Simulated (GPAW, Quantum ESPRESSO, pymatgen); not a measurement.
**How much do settings move the PBEsol cell of Sn2Pt?**

A determination of Sn2Pt (Journal of Alloys Compd. 215 175 1994; from the Crystallography Open Database) has the symmetry Fm-3m by its coordinates and, in the standard setting, a = 6.4390 Å; the temperature isn't stated. Of 2 other database entries left by a screen for date, conditions and known doubts (one for each paper, copies merged, outliers from papers on other subjects dropped), 2 agree within 0.3 % on the edges; their volumes differ by -0.7 to -0.3 %. The calculations give a static lattice, without the thermal and zero-point expansion that the measured cell holds, so a cell somewhat smaller than measured can be the better one. The base settings aren't converged: a higher cutoff moves the PBEsol volume by -0.8 %. Before PBEsol is judged against this, how far do numerical settings move its result?

Calculated with Quantum ESPRESSO 7.5; plane-wave DFT, scalar-relativistic, without spin-orbit coupling; levels PBEsol, program as each step says.

Report form: the programs' logs are mostly left out.

### 1. Starting point

The structure is cubic, space group Fm-3m (No. 225). Conventional cell: a = 6.439 Å, b = 6.439 Å, c = 6.439 Å, α = 90.00°, β = 90.00°, γ = 90.00°. Nearest to Sn lie 4 Pt at 2.79 Å. Nearest to Pt lie 8 Sn at 2.79 Å. Farther neighbours are not listed.

As a file:

```cif
data_structure
_symmetry_space_group_name_H-M 'P 1'
_symmetry_Int_Tables_number 1
_cell_length_a 4.5531
_cell_length_b 4.5531
_cell_length_c 4.5531
_cell_angle_alpha 60.000
_cell_angle_beta 60.000
_cell_angle_gamma 60.000
_cell_volume 66.74
loop_
_atom_site_label
_atom_site_type_symbol
_atom_site_fract_x
_atom_site_fract_y
_atom_site_fract_z
_atom_site_occupancy
Sn1 Sn 0.25000 0.25000 0.25000 1
Sn2 Sn 0.75000 0.75000 0.75000 1
Pt3 Pt 0.00000 0.00000 0.00000 1
```

### 2. PBEsol, the base run (Quantum ESPRESSO, GBRV 1.5 ultrasoft)

PBEsol is the base level; it sets the cell against which the other runs are read. The cutoff is 544 eV.

pw.in

```
&control
  calculation = 'vc-relax'
  pseudo_dir = './'
  outdir = './tmp'
  disk_io = 'none'
  tstress = .true.
  tprnfor = .true.
  forc_conv_thr = 3.89e-04
  etot_conv_thr = 1.0e-4
  nstep = 60
/
&system
  ibrav = 0
  nat = 3
  ntyp = 2
  ecutwfc = 40
  ecutrho = 240
  occupations = 'smearing'
  smearing = 'fd'
  degauss = 0.00367
/
&electrons
  conv_thr = 1.5e-08
  mixing_beta = 0.4
  electron_maxstep = 120
/
&ions
/
&cell
  press_conv_thr = 0.15
/
ATOMIC_SPECIES
  Sn 118.710 sn_pbesol_v1.4.uspp.F.UPF
  Pt 195.084 pt_pbesol_v1.4.uspp.F.UPF
CELL_PARAMETERS angstrom
  0.00000000 3.21950000 3.21950000
  3.21950000 0.00000000 3.21950000
  3.21950000 3.21950000 0.00000000
ATOMIC_POSITIONS crystal
  Sn 0.25000000 0.25000000 0.25000000
  Sn 0.75000000 0.75000000 0.75000000
  Pt 0.00000000 0.00000000 0.00000000
K_POINTS automatic
  9 9 9 0 0 0
```

Started as:

```sh
OMP_NUM_THREADS=1 mpirun -n 4 pw.x -nk 4 -in pw.in > pw.x.log
```

Wall time 46 s (4 MPI ranks of Arm Neoverse V1, shared host); peak memory 0.36 GiB.

Little changed from the start: no atom moved by 0.005 Å and no cell edge by 0.1 %.

Quantum ESPRESSO ends a cell relaxation with one calculation on a basis chosen anew, whose energy isn't comparable with those of the walk. The program keeps the symmetry of the start, so no distortion to lower symmetry was tested.

Conventional cell: a = 6.4441 Å (+0.08 %); volume 22.300 Å³ an atom.

PBEsol: volume error +0.2 %.

### 3. PBEsol, k-mesh 4×4×4

This run takes the base input with another k-mesh, to see whether the cell has converged in Brillouin-zone sampling.

pw.in, as its differences from that of step 2:

```diff
@@ -43,2 +43,2 @@
 K_POINTS automatic
-  9 9 9 0 0 0
+  4 4 4 0 0 0
```

The job ended after 15 s (4 MPI ranks; peak memory 0.32 GiB).

Conventional cell: a = 6.4436 Å (+0.07 %); volume 22.295 Å³ an atom.

PBEsol, k-mesh 4×4×4: volume error +0.2 %, against +0.2 % for PBEsol; the edges move by 0.01 % at most.

### 4. PBEsol, cutoff 735 eV

This run takes the base input with another plane-wave cutoff, for wavefunctions and density alike. Stress converges more slowly with the basis than energy does, so cells feel a low cutoff first.

pw.in, as its differences from that of step 3:

```diff
@@ -15,4 +15,4 @@
   ntyp = 2
-  ecutwfc = 40
-  ecutrho = 240
+  ecutwfc = 54
+  ecutrho = 324
   occupations = 'smearing'
@@ -43,2 +43,2 @@
 K_POINTS automatic
-  4 4 4 0 0 0
+  9 9 9 0 0 0
```

The job ended after 87 s (4 MPI ranks; peak memory 0.44 GiB).

Conventional cell: a = 6.4262 Å (-0.20 %); volume 22.114 Å³ an atom.

PBEsol, cutoff 735 eV: volume error -0.6 %, against +0.2 % for PBEsol; the edges move by 0.28 % at most.

### 5. PBEsol, cutoff 408 eV

pw.in, as its differences from that of step 4:

```diff
@@ -15,4 +15,4 @@
   ntyp = 2
-  ecutwfc = 54
-  ecutrho = 324
+  ecutwfc = 30
+  ecutrho = 180
   occupations = 'smearing'
```

The job ended after 34 s (4 MPI ranks; peak memory 0.29 GiB).

Conventional cell: a = 6.2946 Å (-2.24 %); volume 20.784 Å³ an atom.

The last calculation, on a fresh basis, leaves -4.22 GPa. So large a residue means that the walk and the final basis disagree, and the cell can't be trusted at this setting.

PBEsol, cutoff 408 eV: volume error -6.6 %, against +0.2 % for PBEsol; the edges move by 2.32 % at most.

It is left out of the comparison.

### 6. PBEsol, k-mesh 12×12×12

pw.in, as its differences from that of step 5:

```diff
@@ -15,4 +15,4 @@
   ntyp = 2
-  ecutwfc = 30
-  ecutrho = 180
+  ecutwfc = 40
+  ecutrho = 240
   occupations = 'smearing'
@@ -43,2 +43,2 @@
 K_POINTS automatic
-  9 9 9 0 0 0
+  12 12 12 0 0 0
```

Wall time 75 s (4 MPI ranks); peak memory 0.39 GiB.

Conventional cell: a = 6.4464 Å (+0.12 %); volume 22.324 Å³ an atom.

PBEsol, k-mesh 12×12×12: volume error +0.3 %, against +0.2 % for PBEsol; the edges move by 0.04 % at most.

### 7. PBEsol (QE, PseudoDojo)

Quantum ESPRESSO runs PBEsol again with another set of potentials, PseudoDojo 0.4.1 norm-conserving, and a cutoff of 1143 eV that wasn't tested.

pw.in, as its differences from that of step 6:

```diff
@@ -15,4 +15,4 @@
   ntyp = 2
-  ecutwfc = 40
-  ecutrho = 240
+  ecutwfc = 84
+  ecutrho = 336
   occupations = 'smearing'
@@ -32,4 +32,4 @@
 ATOMIC_SPECIES
-  Sn 118.710 sn_pbesol_v1.4.uspp.F.UPF
-  Pt 195.084 pt_pbesol_v1.4.uspp.F.UPF
+  Sn 118.710 Sn.upf
+  Pt 195.084 Pt.upf
 CELL_PARAMETERS angstrom
@@ -43,2 +43,2 @@
 K_POINTS automatic
-  12 12 12 0 0 0
+  9 9 9 0 0 0
```

Wall time 2.1 min (4 MPI ranks); peak memory 0.46 GiB; 8.3 min of CPU time.

Conventional cell: a = 6.4589 Å (+0.31 %); volume 22.455 Å³ an atom.

PBEsol (QE, PseudoDojo): volume error +0.9 %, against +0.2 % for PBEsol; the edges move by 0.23 % at most; the base run's own cutoff isn't converged, which accounts for part at most of it.

### 8. PBEsol, smearing 1.5 eV

The next run changes the settings shown in the input.

pw.in, as its differences from that of step 7:

```diff
@@ -9,3 +9,3 @@
   etot_conv_thr = 1.0e-4
-  nstep = 60
+  nstep = 30
 /
@@ -15,7 +15,7 @@
   ntyp = 2
-  ecutwfc = 84
-  ecutrho = 336
+  ecutwfc = 40
+  ecutrho = 240
   occupations = 'smearing'
   smearing = 'fd'
-  degauss = 0.00367
+  degauss = 0.11025
 /
@@ -32,4 +32,4 @@
 ATOMIC_SPECIES
-  Sn 118.710 Sn.upf
-  Pt 195.084 Pt.upf
+  Sn 118.710 sn_pbesol_v1.4.uspp.F.UPF
+  Pt 195.084 pt_pbesol_v1.4.uspp.F.UPF
 CELL_PARAMETERS angstrom
```

It took 74 s on 4 MPI ranks; peak memory 0.37 GiB; 5 min of CPU time.

The run finished. A setting was moved off its sound value on purpose, so it serves as a test and not as the result.

The fault put into the input: smearing far too wide (width = 1.5).

Cell at the end: a = 6.831 Å, against 6.444 Å for PBEsol.

A wide smearing empties bonding states and fills antibonding ones, which acts as a hot electron gas and swells the cell. The cure is a width of 0.05 eV or so.

### 9. Side by side

```
                    run  Δa (%)  ΔV (%)  wall time
                 PBEsol   +0.08    +0.2       46 s
   PBEsol, k-mesh 4×4×4   +0.07    +0.2       15 s
  PBEsol, cutoff 735 eV   -0.20    -0.6       87 s
PBEsol, k-mesh 12×12×12   +0.12    +0.3       75 s
PBEsol (QE, PseudoDojo)   +0.31    +0.9    2.1 min
```

Quantum ESPRESSO times are on 4 MPI ranks of Arm Neoverse V1, shared host.

### 10. Summary of results

```
measured volume                  : 22.247 Å³ an atom
PBEsol, base settings            : 22.300 Å³ an atom (+0.2 %)
range over the runs of the table : -0.6 to +0.9 %
```

**Reading.** Among the runs of the table, settings and potentials move the PBEsol volume by 0.8 points at most (PBEsol, cutoff 735 eV) and single edges by 0.28 %, against a volume error of +0.2 % in the base run. A denser mesh and a higher cutoff move no edge by more than 0.28 %, so the base run isn't converged beyond that, and a plateau wasn't shown. The change in volume isn't small beside the error itself, so the nearness to experiment shouldn't be read finely. With other potentials the volume differs by +0.7 points (PBEsol (QE, PseudoDojo)); against the run at the higher cutoff the differences are +1.5 points. For PBEsol (QE, PseudoDojo), the base run's own cutoff isn't converged, which accounts for part at most of it. Thermal and zero-point motion add to the measured volume, from a few tenths of a percent in stiff or open networks to a few percent in soft salts, soft metals and crystals of the lightest elements. A static lattice lacks it, so the fair target lies below the measured volume, by an amount that wasn't calculated. The other entries differ from the reference by up to 0.7 % in volume. No run shown here has spin-orbit coupling, which can matter for elements this heavy. The series held 9 more runs that this account leaves out, of which 1 used unsound settings on purpose. Their results may lie outside the ranges given here.

[Logs are printed without paths, hosts, clocks, repeated set-up lines and the standing remarks that a program may print on its own settings, such as how far it seeks lower states.]

[Hosts, paths, dates, database ids (printed as entryN), source tags and the programs' standing remarks are cut or masked in the printed files.]

[Quantum ESPRESSO's closing line is left out.]
